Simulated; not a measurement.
The system is CdBrCl (model structure).

The cell holds 3 atoms: 1 Cd, 1 Br and 1 Cl. Cell: a = 4.208 Å, b = 4.091 Å, c = 29.704 Å, α = 90.0°, β = 90.0°, γ = 89.9°. The Cl of the upper face replaced by Br in a single layer of CdCl2. Vacuum lies along c.

```
Cd Br Cl
1.0
     4.20832   -0.00060    0.00000
     0.00611    4.09083    0.00000
     0.00000    0.00000   29.70414
Cd Br Cl
1 1 1
Direct
  0.00547 0.50451 0.31531
  0.50543 0.50382 0.36914
  0.00527 0.00443 0.26604
```

Level of theory: DFT, LDA, plane-wave PAW, default files, scalar-relativistic, independent-particle optical response without local fields. Run with response mesh 12×12×1, line width 0.15 eV, cutoff 420 eV, fixed occupations, geometry relaxed. Values taken over the cell's volume include its vacuum. Excitons and phonon-assisted transitions are missing, and so are local fields; LDA gaps are as a rule too small, which pulls the onset down and the polarisability up.

**Question.** Give the Im polarisability per area against photon energy at this level of theory.

Light drives vertical transitions, so the absorption sets in only above the least direct gap, 2.86 eV, apart from the broadening. The most distinct maxima of the Im polarisability per area (E ∥ x) lie at 4.60, 7.35, 8.15, 9.15 and 9.85 eV, the highest at 4.6 eV. It passes 3 % of its top at 3.1 eV.

The Im polarisability per area has structure finer than the step of the table below, so its rows give means over 0.5 eV, whole bins alone (the curve runs from 0 to 15 eV). Peaks (eV: height): E ∥ x 4.60: 2.70, 7.35: 2.53, 8.15: 1.84, 9.15: 1.79, 9.85: 1.98; E ∥ y 5.00: 2.14, 6.50: 1.54, 7.55: 2.53, 9.60: 2.87.

The Im polarisability per area by photon energy; means over each step:

```
photon energy (eV)  E ∥ x (Å)  E ∥ y (Å)
               2.0          0          0
               2.5     3.9e-6     0.0115
               3.0      0.129      0.393
               3.5       1.03      0.403
               4.0       1.25      0.262
               4.5       2.21      0.743
               5.0       1.35       1.71
               5.5      0.983      0.892
               6.0       1.01      0.780
               6.5      0.848       1.28
               7.0       1.74       1.05
               7.5       2.31       2.20
               8.0       1.62       2.06
               8.5       1.29       1.41
               9.0       1.36       1.97
               9.5       1.21       2.57
              10.0       1.81       1.76
              10.5       1.28       1.17
              11.0       1.01      0.928
              11.5      0.922      0.849
              12.0      0.806      0.824
              12.5      0.642      0.574
              13.0      0.632      0.620
              13.5      0.547      0.480
              14.0      0.478      0.472
              14.5      0.476      0.514
```

Measured cost: 2 min on 4 threads of Intel Xeon Platinum 8375C at 2.90GHz (Ice Lake), shared host (SCF and optical response, LDA, CdBrCl, 3 atoms, k-mesh 6×7×1, cutoff 420 eV, dense mesh 12×12×1).

[Logs are printed without paths, hosts, clocks, repeated set-up lines and the standing remarks that a program may print on its own settings, such as how far it seeks lower states.]

[Hosts, paths, dates, database ids (printed as entryN), source tags and the programs' standing remarks are cut or masked in the printed files.]
